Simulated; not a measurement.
# Angle-resolved view of the (210) face of CsCl-type CaCd (slab Ca6Cd5), part 2 of 3

Aim: the bands that angle-resolved photoemission would see on the (210) face of CsCl-type CaCd (slab Ca6Cd5), and the vacuum level.

DFT, PBEsol, plane-wave PAW, default files, scalar-relativistic (the session's first sound run).

So far: The structure; Layer-resolved bands, DOS and potential.

**2. Layer-resolved bands, DOS and potential (continued)**

Simulated valence spectra by photon energy, shown to 13 eV, since a deeper line would dwarf them at some energies; the 100 % can be that line's tail at the edge; this run's widths, added to any smearing of the DOS itself: Gaussian 0.45 eV, Lorentzian 0.2 eV. Table of intensity by binding energy, zero at the Fermi level; values in % of the maximum within 13 eV:

```
binding energy (eV)  21.2 eV  100 eV  600 eV  1486.7 eV  5950 eV
               -1.0    0.410   0.448  0.0462     0.0484   0.0966
               -0.5     1.35    1.42  0.0773     0.0811    0.201
                0.0     10.8    11.1   0.345      0.359     1.14
                0.5     17.4    18.3   0.653      0.721     2.39
                1.0     7.94    9.13   0.513      0.616     2.03
                1.5     3.59    4.52   0.384      0.488     1.66
                2.0     2.06    2.82   0.324      0.431     1.58
                2.5     1.36    2.05   0.325      0.465     1.98
                3.0     1.23    2.20   0.469      0.718     3.38
                3.5     1.11    2.44   0.610      0.937     4.40
                4.0    0.829    2.07   0.597      0.892     3.98
                4.5    0.625    1.57   0.512      0.727     2.94
                5.0    0.530    1.25   0.473      0.629     2.22
                5.5    0.476   0.863   0.447      0.544     1.50
                6.0    0.525   0.721   0.507      0.558     1.05
                6.5    0.710   0.755   0.697      0.710    0.816
                7.0     1.25    1.25    1.25       1.27     1.32
                7.5     3.16    2.99    3.20       3.25     3.30
                8.0     22.9    20.1    23.6       24.3     24.7
                8.5     98.1    96.6    98.5       98.6     98.5
                9.0     29.9    32.7    29.2       28.3     27.9
                9.5     3.63    3.85    3.58       3.52     3.50
               10.0     1.34    1.42    1.33       1.32     1.32
               10.5    0.721   0.783   0.718      0.712    0.717
               11.0    0.453   0.513   0.454      0.450    0.454
               11.5        -   0.374   0.315      0.312    0.316
               12.0        -   0.295   0.233      0.230    0.234
               12.5        -   0.247   0.181      0.178    0.182
```

Maxima picked by a test of local sharpness, so broad peaks and shoulders can be missing; peaks within 0.45 eV of a curve's cut are left out. Valence peaks, by row:

```
photon energy (eV)  binding energy (eV)  height (% of the maximum within 13 eV)  main shell  its share (%)
              21.2                 8.55                                     100       Cd 4d          99.67
              21.2                 0.35                                   18.39      Ca 3d*          94.54
               100                23.05                                   225.8       Ca 3p          99.98
               100                 8.55                                     100       Cd 4d          99.58
               100                  0.4                                   19.21      Ca 3d*          90.89
               600                22.95                                   26.38       Ca 3p          99.88
               600                 8.55                                     100       Cd 4d          99.97
              1487                22.55                                   19.22       Ca 3p          99.77
              1487                  8.5                                     100       Cd 4d          99.96
              5950                 22.5                                   19.51       Ca 3p          99.45
              5950                  8.5                                     100       Cd 4d          99.84
              5950                  3.6                                   4.434       Cd 5s           91.3
```

The planar mean, electrostatic potential oscillates, so the rows of the table below give means over windows of 1 Å about each position, cut where the curve ends. Its maxima inside the range that stand out by 2 % of the span (Å: eV): 7.3: -4.16, 9.1: -3.54, 10.8: -3.36, 12.4: -3.54, 14.2: -4.16. Its minima: 7.0: -4.34, 8.2: -5.43, 9.9: -4.51, 11.7: -4.51, 13.3: -5.43, 14.5: -4.34.

From the Fermi level. The planar mean, electrostatic potential by z; means over each step:

```
z (Å)  planar mean, electrostatic potential (eV)
    0                                       2.88
    1                                       2.88
    2                                       2.88
    3                                       2.87
    4                                       2.80
    5                                       2.38
    6                                    -0.0855
    7                                      -3.99
    8                                      -5.00
    9                                      -3.95
   10                                      -4.24
   11                                      -3.78
   12                                      -4.06
   13                                      -4.70
   14                                      -4.50
   15                                      -2.60
   16                                       1.61
   17                                       2.67
   18                                       2.85
   19                                       2.87
   20                                       2.88
   21                                       2.88
```

Window up to 2.3 eV. Shell moments, by row:

```
element  shell  occupied states an atom  centre of occupied part (eV)  rms width of occupied part (eV)  centre up to the window's top (eV)  rms width up to the window's top (eV)
     Ca     4s                     1.24                        -2.302                            2.308                              -1.552                                  2.497
     Ca     3p                    5.979                        -22.63                           0.3675                              -22.63                                 0.3675
     Cd     5s                    1.671                        -3.596                            2.143                              -3.309                                  2.356
     Cd    5p*                    0.575                       -0.8556                            1.183                               0.976                                  1.193
     Cd     4d                    9.981                        -8.503                           0.4012                              -8.495                                 0.4891
     Ca    3d*                   0.5713                       -0.8433                            1.157                              0.9807                                  1.183
```

The broadened DOS, unweighted empty DOS by E, zero at the Fermi level; read off at these points:

```
E (eV)  broadened DOS, unweighted empty DOS (states/eV/cell)
 -0.93                                                8.8e-5
 -0.82                                                6.0e-4
 -0.72                                               0.00338
 -0.62                                                0.0157
 -0.53                                                0.0605
 -0.42                                                 0.193
 -0.33                                                 0.517
 -0.23                                                  1.16
 -0.12                                                  2.20
 -0.03                                                  3.60
  0.07                                                  5.14
  0.17                                                  6.55
  0.28                                                  7.65
  0.38                                                  8.42
  0.47                                                  8.95
  0.57                                                  9.30
  0.68                                                  9.53
  0.78                                                  9.72
  0.88                                                  9.96
  0.97                                                  10.3
  1.07                                                  10.8
  1.18                                                  11.4
  1.27                                                  12.1
  1.38                                                  12.9
  1.48                                                  13.8
  1.57                                                  14.6
  1.68                                                  15.3
```

Recipe: projected DOS times atomic cross section and asymmetry factor (unpolarised light, 54.7° from the beam), occupied states only, Fermi edge at 300 K, a Lorentzian width of 0.2 eV growing by 0 eV per eV of binding energy, and a resolution of 0.45 eV. Each atom is damped by exp[−depth/(λ cos θ)], θ = 75° from the normal, λ from the universal curve. Curves are cut 10 eV under the photon energy, above any shell that the free atom's threshold puts out of reach, or at the lower edge of the window: 11.2 eV at 21.2 eV, 25.1 eV at 100 eV, 25.1 eV at 600 eV, 25.1 eV at 1486.7 eV and 25.1 eV at 5950 eV. A star in tables and legends marks shells that hold the states left over by the projection (5.8 % of the filled ones), a stand-in for orbitals that the files don't project on. Matrix elements of the solid and inelastic losses aren't modelled, nor non-dipole terms, which matter above 3 keV.

Share of each shell in the spectrum's area (%), by photon energy:

```
 shell  21.2 eV  100 eV  600 eV  1486.7 eV  5950 eV
 Ca 4s      1.2     1.2     0.5        0.7      2.1
 Ca 3p      0.0    67.5    30.2       24.4     21.9
 Cd 5s      0.1     0.9     0.9        1.7      9.0
 Cd 4d     76.9    23.7    68.0       72.9     66.3
Ca 3d*     21.1     6.6     0.2        0.1      0.0
```

Cross sections used, in Mb an electron:

```
 shell  21.2 eV  100 eV  600 eV  1486.7 eV  5950 eV
 Ca 4s    0.084   0.018  9.9e-4     1.7e-4   6.9e-6
 Ca 3p        -    0.22   0.012     0.0011   1.5e-5
 Cd 5s   0.0084   0.020  0.0017     3.6e-4   2.6e-5
 Cd 4d     0.96   0.086   0.022     0.0026   3.2e-5
Ca 3d*      3.3    0.23  9.2e-4     3.2e-5   9.2e-8
```

Regions along c: top from 12.2 to 18.8 Å, middle from 9.3 to 12.2 Å. The top region's edge passes close to a layer, so the weights are only a guide.

States with weight above 0.08 nearest the zero at X of the zone, within the window kept, -6.0 to 2.6 eV (levels that the program groups as degenerate share a row):

```
E (eV)  weight, total  weight, top  weight, middle
 -0.70           1.00         0.15            0.69
 -0.67           1.00         0.36            0.27
 -0.48           1.00         0.41            0.18
 -0.44           1.00         0.34            0.32
 -0.21           1.00         0.35            0.30
  0.18           1.00         0.32            0.37
  0.38           1.00         0.45            0.11
  0.44           1.00         0.40            0.20
  0.76           1.00         0.46            0.07
  1.34           1.00         0.35            0.29
```

States with weight above 0.08 nearest the zero at Γ of the zone, within the window kept, -6.0 to 2.6 eV (levels that the program groups as degenerate share a row):

```
E (eV)  weight, total  weight, top  weight, middle
 -1.38           1.00         0.34            0.31
 -1.03           1.00         0.41            0.17
 -0.57           1.00         0.39            0.22
  0.17           1.00         0.41            0.17
  0.62           1.00         0.38            0.23
  0.66           1.00         0.36            0.28
  1.06           1.00         0.39            0.19
  1.21           1.00         0.46            0.08
  1.31           1.00         0.43            0.14
  1.33           1.00         0.27            0.47
```

States with weight above 0.08 nearest the zero at Y of the zone, within the window kept, -6.0 to 2.6 eV (levels that the program groups as degenerate share a row):

```
E (eV)  weight, total  weight, top  weight, middle
 -1.25           1.00         0.37            0.26
 -0.83           1.00         0.25            0.50
 -0.53           1.00         0.37            0.26
 -0.32           1.00         0.37            0.26
 -0.09           1.00         0.41            0.17
  0.07           1.00         0.43            0.14
  0.45           1.00         0.42            0.15
  0.83           1.00         0.46            0.07
  0.96           1.00         0.37            0.27
  1.06           1.00         0.39            0.21
```

States with weight above 0.08 nearest the zero at S of the zone, within the window kept, -6.0 to 2.6 eV (levels that the program groups as degenerate share a row):

```
E (eV)  weight, total  weight, top  weight, middle
 -1.11           1.00         0.39            0.23
 -0.92           1.00         0.45            0.10
 -0.54           1.00         0.28            0.44
 -0.51           1.00         0.28            0.45
 -0.24           1.00         0.34            0.32
  0.08           1.00         0.41            0.18
  0.13           1.00         0.36            0.28
  0.76           1.00         0.46            0.07
  1.04           1.00         0.38            0.24
  1.04           1.00         0.39            0.23
```

The largest force component on a free atom is 0.011 eV/Å, so the atoms are at rest for these settings too. At the Fermi level the DOS is 7.04 states/eV a cell.

**3. With spin–orbit coupling**

This step: DFT, PBEsol, plane-wave PAW, default files, with spin-orbit coupling.

Spin–orbit coupling splits and shifts levels of heavy atoms, so the bands are solved again with spinors.

Input file input.yaml:

```yaml
crystal:
  lattice:
    - [3.80926031, 0.0, 0.0]
    - [0.0, 8.5177649972, 0.0]
    - [0.0, 0.0, 21.5177649972]
  atoms:
    - { symbol: Ca, position: [1.0, 0.2990869814, 0.6896718626] }
    - { symbol: Cd, position: [0.5, 0.0097838705, 0.6494781945] }
    - { symbol: Ca, position: [1.0, 0.7077336255, 0.6176199318] }
    - { symbol: Cd, position: [0.5, 0.408760851, 0.579169607] }
    - { symbol: Ca, position: [1.0, 0.108760851, 0.539584804] }
    - { symbol: Cd, position: [0.5, 0.808760851, 0.5] }
    - { symbol: Ca, position: [1.0, 0.508760851, 0.460415196] }
    - { symbol: Cd, position: [0.5, 0.208760851, 0.420830393] }
    - { symbol: Ca, position: [1.0, 0.9097880765, 0.3823800682] }
    - { symbol: Cd, position: [0.5, 0.6077378315, 0.3505218055] }
    - { symbol: Ca, position: [1.0, 0.3184347206, 0.3103281374] }
kpoints:
  mp_grid: { grid: [10, 6, 1] }
  band_path:
    path:
      - [0.5, 0.0, 0.0]
      - [0.0, 0.0, 0.0]
      - [0.0, 0.5, 0.0]
      - [0.5, 0.5, 0.0]
      - [0.5, 0.0, 0.0]
    npoints: 15
scf:
  occupations: { method: fermi_dirac, width: 0.05 }
  n_extra_bands: 40
hamiltonian:
  xc: pbesol
  pseudopotentials: { kind: paw_fr }
output:
  forces: true
  write_potential: true
  volumetric_format: []
  fatbands: true
magnetization:
  noncollinear: true
  spin_orbit: true
```

On the command line:

```console
> dft run input.yaml --threads 8 --pin off --max-ram 20480MiB --backend cpu --events-out ev --progress --plain --runs-dir out
```

Numbers of over 12 decimals in the logs are rounded to 6 here.

The program printed:

```text
[...]
non-collinear run that drives no moment, with spin-orbit: no starting moment large enough to seed its density (crystal.atoms[].spin), no starting occupations that ask for one, no magnetisation constraint and no magnetic field, so the semilocal B_xc is pinned to zero
Crystal: 11 atoms, lattice volume = 698.174 Å³
Basis set: ecut = 420 eV, 13703 PW (Γ), exchange–correlation on 54×120×288 points (8 copies of the dense FFT grid, shifted against one another)
Bands: 200, of which v1, the nominal top of the filled ones, is band 160 counted from 1 (159 counted from 0)
Symmetry: 4 space group operations + 4 with time reversal
[...]
k-points: 24 of 60
Projection manifold: j_resolved (fully-relativistic pseudo-atomic orbitals)
[...]
SCF iter   1: F=—  HF=-51699.965886 eV  |F-HF|=—  |Δ(HF+E_count)|=         —  Δρ=2.11e-2  dr2=1.74e1  dr2_m=0.00e0 (ungated)  ethr=3.10e-3  |M|=0.00e0 ∫|m|=0.00e0 μB  |m|>n=0.0e0 m-floor=0.0e0 τ_xc=0.0e0  β_m=1.00  ⟨swp⟩=11.0  Hψ=13113  notcnv=0  defer=434
[...]
spin=Noncollinear: LDOS preconditioning applied to the charge; magnetization (m_x, m_y, m_z) channels mix plain (no charge-response kernel on spin).
SCF iter   2: F=—  HF=-51698.697011 eV  |F-HF|=—  |Δ(HF+E_count)|=    1.27e0  Δρ=2.68e-2  dr2=7.30e0  dr2_m=0.00e0 (ungated)  ethr=3.10e-3  |M|=0.00e0 ∫|m|=0.00e0 μB  |m|>n=0.0e0 m-floor=0.0e0 τ_xc=0.0e0  β_m=0.76  ⟨swp⟩=4.7  Hψ=5314  notcnv=0  defer=494
[...]
SCF iter  10: F=-51697.105247 eV  HF=-51697.105247 eV  |F-HF|=2.14e-8  |Δ(HF+E_count)|=   2.02e-8  Δρ=2.47e-6  dr2=7.43e-8  dr2_m=0.00e0 (ungated)  ethr=6.25e-11  |M|=0.00e0 ∫|m|=0.00e0 μB  |m|>n=0.0e0 m-floor=0.0e0 τ_xc=0.0e0  ⟨swp⟩=23.6  Hψ=22770  notcnv=0
SCF 1 converged in 10 iterations: F = -51697.105247 eV  dr2 = 7.43e-8
[...]
NSCF: frozen V_eff on 61 k-points
[...]
SCF converged after 10 iterations
Magnetization: |M| = 0.0000 μB,  M = (+0.0000, +0.0000, +0.0000) μB
Absolute magnetization: 0.0000 μB (∫|m|)
  site 0: m = (+0.0000, +0.0000, +0.0000) μB, |m| = 0.0000 μB  (R = 1.31 Å)
  site 1: m = (+0.0000, +0.0000, +0.0000) μB, |m| = 0.0000 μB  (R = 1.30 Å)
  site 2: m = (+0.0000, +0.0000, +0.0000) μB, |m| = 0.0000 μB  (R = 1.35 Å)
  site 3: m = (+0.0000, +0.0000, +0.0000) μB, |m| = 0.0000 μB  (R = 1.31 Å)
  site 4: m = (+0.0000, +0.0000, +0.0000) μB, |m| = 0.0000 μB  (R = 1.30 Å)
  site 5: m = (+0.0000, +0.0000, +0.0000) μB, |m| = 0.0000 μB  (R = 1.35 Å)
  site 6: m = (+0.0000, +0.0000, +0.0000) μB, |m| = 0.0000 μB  (R = 1.30 Å)
  site 7: m = (+0.0000, +0.0000, +0.0000) μB, |m| = 0.0000 μB  (R = 1.31 Å)
  site 8: m = (+0.0000, +0.0000, +0.0000) μB, |m| = 0.0000 μB  (R = 1.35 Å)
  site 9: m = (+0.0000, +0.0000, +0.0000) μB, |m| = 0.0000 μB  (R = 1.30 Å)
  site 10: m = (+0.0000, +0.0000, +0.0000) μB, |m| = 0.0000 μB  (R = 1.31 Å)
Free energy (F): -51697.105247 eV
[...]
Internal energy: -51697.047988 eV  (E = F + TS)
E sigma→0 (E₀):  -51697.076618 eV
Entropy (-TS):   -0.057258 eV (-5.205 meV/atom)
Fermi energy:    2.515390 eV
[...]
--- Forces (eV/Å), atoms counted from 1 ---
  atom   1  Ca    -0.00000000    -0.01161709    -0.01662517
  atom   2  Cd     0.00000000     0.00896479    -0.00074403
  atom   3  Ca    -0.00000000    -0.00059826    -0.01296128
  atom   4  Cd    -0.00000000     0.05232402     0.02655731
  atom   5  Ca    -0.00000000    -0.05009068    -0.22277422
  atom   6  Cd     0.00000000     0.00000000     0.00000000
  atom   7  Ca     0.00000000     0.05009068     0.22277422
  atom   8  Cd     0.00000000    -0.05232402    -0.02655731
  atom   9  Ca     0.00000000     0.00059826     0.01296128
  atom  10  Cd    -0.00000000    -0.00896479     0.00074403
  atom  11  Ca     0.00000000     0.01161709     0.01662517
  max |Σ_I F_I| component: 4.51e-17 eV/Å
--- Band table (eV; the first three rows and the last of 24) ---
  k-point 0: bands = [... 156 lower, 1.9444, 1.9444, 2.6873, 2.6873, 3.1338, 3.1338, 3.1679, 3.1679, ... 36 higher]
  k-point 1: bands = [... 156 lower, 2.1406, 2.1406, 2.6543, 2.6543, 2.9327, 2.9327, 3.2580, 3.2580, ... 36 higher]
  k-point 2: bands = [... 156 lower, 2.1246, 2.1246, 2.5734, 2.5734, 2.7996, 2.7996, 3.1444, 3.1444, ... 36 higher]
  k-point 23: bands = [... 156 lower, 1.9096, 1.9096, 2.0452, 2.0452, 2.2844, 2.2844, 2.5977, 2.5977, ... 36 higher]
```

It took 6.9 min on 8 threads of Intel Xeon at 2.60GHz (Ice Lake), shared host; peak memory 15 GiB; 54 min of CPU time.

This step gave:

* free energy: -51697.1052 eV
* energy at zero smearing: -51697.0766 eV
* smearing term TS: 0.05726 eV
* work function, upper face: 2.876 eV
* work function, lower face: 2.876 eV

Electronic bands along the path, in eV, zero at the Fermi level; # counts the bands kept:

```
          point    #21    #22    #23    #24    #25    #26   #27   #28
              X  -0.41  -0.41  -0.21  -0.21   0.17   0.17  0.38  0.38
0.47 of the way  -0.16  -0.16   0.35   0.35   0.38   0.38  0.71  0.71
              Γ   0.17   0.17   0.62   0.62   0.65   0.65  1.06  1.06
0.53 of the way   0.14   0.14   0.34   0.34   0.58   0.58  0.81  0.81
              Y  -0.09  -0.09   0.07   0.07   0.45   0.45  0.83  0.83
0.53 of the way   0.07   0.07   0.15   0.15   0.34   0.34  0.38  0.38
              S  -0.47  -0.47  -0.23  -0.23   0.08   0.08  0.13  0.13
0.53 of the way  -0.30  -0.30  -0.24  -0.24  -0.12  -0.12  0.37  0.37
              X  -0.41  -0.41  -0.21  -0.21   0.17   0.17  0.38  0.38
```

Side by side:

```
                      quantity  this run  base run  difference
work function, upper face (eV)    2.8757    2.8768    -0.00110
work function, lower face (eV)    2.8757    2.8768    -0.00110
```

Of the bands kept, 6 cross the Fermi level on this path (spinor bands, one electron each).

[end of part 2 of 3]

[Logs are printed without paths, hosts, clocks, repeated set-up lines and the standing remarks that a program may print on its own settings, such as how far it seeks lower states.]

[Hosts, paths, dates, database ids (printed as entryN), source tags and the programs' standing remarks are cut or masked in the printed files.]

[Maps of the electrostatic potential energy from the program leave out the sawtooth potential of an applied field or a dipole correction, so their vacuum need not be flat; work functions include it.]
